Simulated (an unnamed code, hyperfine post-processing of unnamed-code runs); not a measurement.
# Where the muon stops in SrCl2, part 2 of 2

Wanted: stable muon positions in SrCl2, their energies and their couplings to electrons and nuclei. The muon is a hydrogen atom in the runs.

unnamed code; PBE.

So far. Step 3 (Start at (0.007, 0.004, 0.497), neutral cell): Nearest to the muon at the end: Cl 2.99 Å, Cl 3.01 Å, Cl 3.02 Å, Cl 3.04 Å, Cl 3.04 Å, Cl 3.05 Å. The cell keeps 1.00 μB; muon coupling A_iso 4477 MHz. Step 4 (Start at (0.876, 0.873, 0.879), cell charge +1): Nearest to the muon at the end: Cl 1.55 Å, Cl 1.57 Å, Sr 2.72 Å, Sr 2.72 Å, Cl 3.77 Å, Cl 3.77 Å. The second moment of the nuclear dipoles gives a zero-field width Δ of 0.135 μs⁻¹.

## (5) Start at (0.759, 0.759, 0.963), neutral cell

Level of this step: DFT, PBE, plane-wave PAW, PAW set soft_2, collinear spin, scalar-relativistic (unnamed code).

The electron is added to the relaxed positive state, to see whether it binds there.

File input.yaml:

```yaml
crystal:
  lattice:
    - [6.9767, 0.0, 0.0]
    - [0.0, 6.9767, 0.0]
    - [0.0, 0.0, 6.9767]
  atoms:
    - { symbol: Sr, position: [0.0343412636, 0.0340825174, -0.0039601051] }
    - { symbol: Sr, position: [0.4844410853, 0.4841768881, -0.0033119564] }
    - { symbol: Sr, position: [0.498748131, 0.0201227279, 0.496633911] }
    - { symbol: Sr, position: [0.020378116, 0.4984934069, 0.4966423703] }
    - { symbol: Cl, position: [0.7614386228, 0.7612116673, 0.7402012211] }
    - { symbol: Cl, position: [0.2594070312, 0.2591467081, 0.7372697907] }
    - { symbol: Cl, position: [0.2591182992, 0.7593313038, 0.253950578] }
    - { symbol: Cl, position: [0.7596103476, 0.2588411027, 0.253952645] }
    - { symbol: Cl, position: [0.2593610462, 0.259103034, 0.2511746359] }
    - { symbol: Cl, position: [0.7590633305, 0.7588529034, 0.1873430016] }
    - { symbol: Cl, position: [0.7593916696, 0.2608652198, 0.7531552835] }
    - { symbol: Cl, position: [0.2611049959, 0.7591304543, 0.7531527483] }
    - { symbol: H, position: [0.7594560611, 0.7593620664, 0.9627958761], spin: 0.8 }
magnetization:
  spin_polarized: true
kpoints:
  mp_grid: { grid: [2, 2, 2] }
scf:
  lower_state_search: "off"
  occupations: { method: fermi_dirac, width: 0.02 }
hamiltonian:
  xc: pbe
output:
  efg:
    contact_densities: true
    quadrupole_moments_barn: { Sr: 0.305, Cl: -0.08112 }
  forces: true
# [... lines on directions and stored grids left out ...]
relax:
  f_tol: 0.03
  max_steps: 35
```

Launch:

```bash
> dft run input.yaml --threads 2 --pin off --max-ram 5120MiB --backend cpu --events-out ev --progress --plain --runs-dir out
```

Numbers of over 12 decimals in the logs are rounded to 6 here.

Log:

```text
[...]
Crystal: 13 atoms, lattice volume = 339.586 Å³
Basis set: ecut = 420 eV, 6619 PW (Γ), exchange–correlation on 96×96×96 points (8 copies of the dense FFT grid, shifted against one another)
Bands: 62, of which v1, the nominal top of the filled ones, is band 49 counted from 1 (48 counted from 0)
Symmetry: 1 space group operations
[...]
k-points: 8
[...]
Starting moments: Σ|m| = 0.8 μB on 1 of 13 sites
[...]
SCF iter   1: F=—  HF=-22859.666454 eV  |F-HF|=—  |Δ(HF+E_count)|=         —  Δρ=2.43e-2 (↑2.43e-2 ↓2.26e-2)  dr2=1.38e1  dr2_m=1.82e-1  M=0.381 μB ∫|m|=0.517 μB  β_m=0.30  ethr=3.10e-3  ⟨swp⟩=13.4  Hψ=6394  notcnv=0
[...]
--- Band table (eV; the first three rows and the last of 16) ---
[...]
--- Relaxed structure (12 steps of the walk, 12 accepted, 0 SCFs on fresh bases) ---
  F+E_penalty+E_count = -22855.96496437 eV   max|allowed force component| = 1.361e-3 eV/Å
  atoms:
    - { symbol: Sr, position: [0.00739627, 0.000550674, -0.00935356] }
    - { symbol: Sr, position: [0.518569, 0.511727, -0.00935676] }
    - { symbol: Sr, position: [0.506194, 0.012927, 0.490683] }
    - { symbol: Sr, position: [0.027954, 0.491167, 0.490654] }
    - { symbol: Cl, position: [0.765199, 0.753899, 0.706301] }
    - { symbol: Cl, position: [0.266002, 0.253140, 0.745744] }
    - { symbol: Cl, position: [0.263005, 0.753734, 0.239829] }
    - { symbol: Cl, position: [0.765378, 0.256128, 0.239829] }
    - { symbol: Cl, position: [0.266048, 0.253063, 0.235687] }
    - { symbol: Cl, position: [0.765199, 0.753932, 0.275449] }
    - { symbol: Cl, position: [0.765328, 0.256070, 0.741292] }
    - { symbol: Cl, position: [0.263031, 0.753813, 0.741293] }
    - { symbol: H, position: [0.696557, 0.822570, 0.990950] }
[key lines of the parts left out:]
SCF converged after 6 iterations
Magnetization: 0.0000 μB (48.5000 up, 48.5000 down)
Free energy (F): -22855.964964 eV
Fermi energy:    5.970027 eV
```

The job ended after 3.6 min (2 threads of Arm Neoverse N1, shared host; peak memory 0.75 GiB).

Step by step:

| step | energy less that of the first step (eV) | largest force component (eV/Å) |
| --- | --- | --- |
| 1 | 0.0000 | 1.4444 |
| 2 | -0.4266 | 1.9180 |
| 3 | -0.9676 | 1.2689 |
| 4 | -1.2797 | 0.3269 |
| 5 | -1.3521 | 0.2590 |
| 6 | -1.3717 | 0.1484 |
| 7 | -1.3731 | 0.1502 |
| 8 | -1.3831 | 0.0378 |
| 9 | -1.3898 | 0.0691 |
| 10 | -1.3965 | 0.0618 |
| 11 | -1.3992 | 0.0324 |
| 12 | -1.3995 | 0.0014 |

The atoms that moved most (Å):

| atom | dx | dy | dz | length |
| --- | --- | --- | --- | --- |
| H13 | -0.439 | 0.441 | 0.196 | 0.652 |
| Cl10 | 0.043 | -0.034 | 0.615 | 0.617 |
| Sr2 | 0.238 | 0.192 | -0.042 | 0.309 |
| Sr1 | -0.188 | -0.234 | -0.038 | 0.302 |
| Cl5 | 0.026 | -0.051 | -0.237 | 0.243 |
| Cl9 | 0.047 | -0.042 | -0.108 | 0.125 |
| Cl7 | 0.027 | -0.039 | -0.099 | 0.109 |
| Cl8 | 0.040 | -0.019 | -0.099 | 0.108 |

The relaxed structure:

```cif
data_structure
_symmetry_space_group_name_H-M 'P 1'
_symmetry_Int_Tables_number 1
_cell_length_a 6.9767
_cell_length_b 6.9767
_cell_length_c 6.9767
_cell_angle_alpha 90.000
_cell_angle_beta 90.000
_cell_angle_gamma 90.000
_cell_volume 339.59
loop_
_atom_site_label
_atom_site_type_symbol
_atom_site_fract_x
_atom_site_fract_y
_atom_site_fract_z
_atom_site_occupancy
Sr1 Sr 0.00740 0.00055 0.99065 1
Sr2 Sr 0.51857 0.51173 0.99064 1
Sr3 Sr 0.50619 0.01293 0.49068 1
Sr4 Sr 0.02795 0.49117 0.49065 1
Cl5 Cl 0.76520 0.75390 0.70630 1
Cl6 Cl 0.26600 0.25314 0.74574 1
Cl7 Cl 0.26300 0.75373 0.23983 1
Cl8 Cl 0.76538 0.25613 0.23983 1
Cl9 Cl 0.26605 0.25306 0.23569 1
Cl10 Cl 0.76520 0.75393 0.27545 1
Cl11 Cl 0.76533 0.25607 0.74129 1
Cl12 Cl 0.26303 0.75381 0.74129 1
H13 H 0.69656 0.82257 0.99095 1
```

Nearest to the muon at the end: Cl 2.10 Å, Cl 2.10 Å, Sr 2.50 Å, Sr 2.50 Å, Cl 3.52 Å, Cl 3.52 Å. The cell's moment is 0.00 μB: the start moment was lost and the run ended unpolarised, so it gives no muonium coupling; whether a polarised solution lies lower at this site wasn't tested.

## (6) The sites together

| start | cell charge | energy above the lowest of this charge (eV) | nearest atoms (Å) | A_iso (MHz) | Δ (μs⁻¹) |
| --- | --- | --- | --- | --- | --- |
| 1 | +1 | 0.19 | Cl 1.31, Cl 3.00 | - | 0.163 |
| 1 | 0 | 0.00 | Cl 2.99, Cl 3.01 | 4477 | - |
| 2 | +1 | 0.00 | Cl 1.55, Cl 1.57 | - | 0.135 |
| 2 | 0 | 0.44 | Cl 2.10, Cl 2.10 | - | - |

## (7) What came out

| Property | Result |
| --- | --- |
| lowest site found, positive muon | Cl 1.55, Cl 1.57 Å; Δ 0.135 μs⁻¹ |
| lowest site found, muonium | Cl 2.99, Cl 3.01 Å; A_iso 4477 MHz |

What this shows: The positive muon sits between Cl and Cl, at 1.55 and 1.57 Å. The lowest neutral state keeps 100 % of free muonium's measured coupling (4463 MHz, which PBE overshoots by a few per cent), a compact atom in a cage. In zero field the polarisation of the positive muon would relax on a scale of 1/Δ = 7.4 μs. Free of nuclear spins, muonium would precess near 14 MHz per mT in a weak transverse field; couplings to neighbouring nuclei split and damp that line. Only a few starting points were tried, so a lower site may exist. The muon is held at rest: its zero-point motion, several tenths of an eV, can reorder sites and changes contact couplings. A charged cell sits in a uniform background, and the muon's images lie only 7.0 Å apart, which can shift site energies by tenths of an eV. Semilocal functionals tend to spread the electron of a neutral centre too far.

[Logs are printed without paths, hosts, clocks, repeated set-up lines and the standing remarks that a program may print on its own settings, such as how far it seeks lower states.]

[Hosts, paths, dates, database ids (printed as entryN), source tags and the programs' standing remarks are cut or masked in the printed files.]
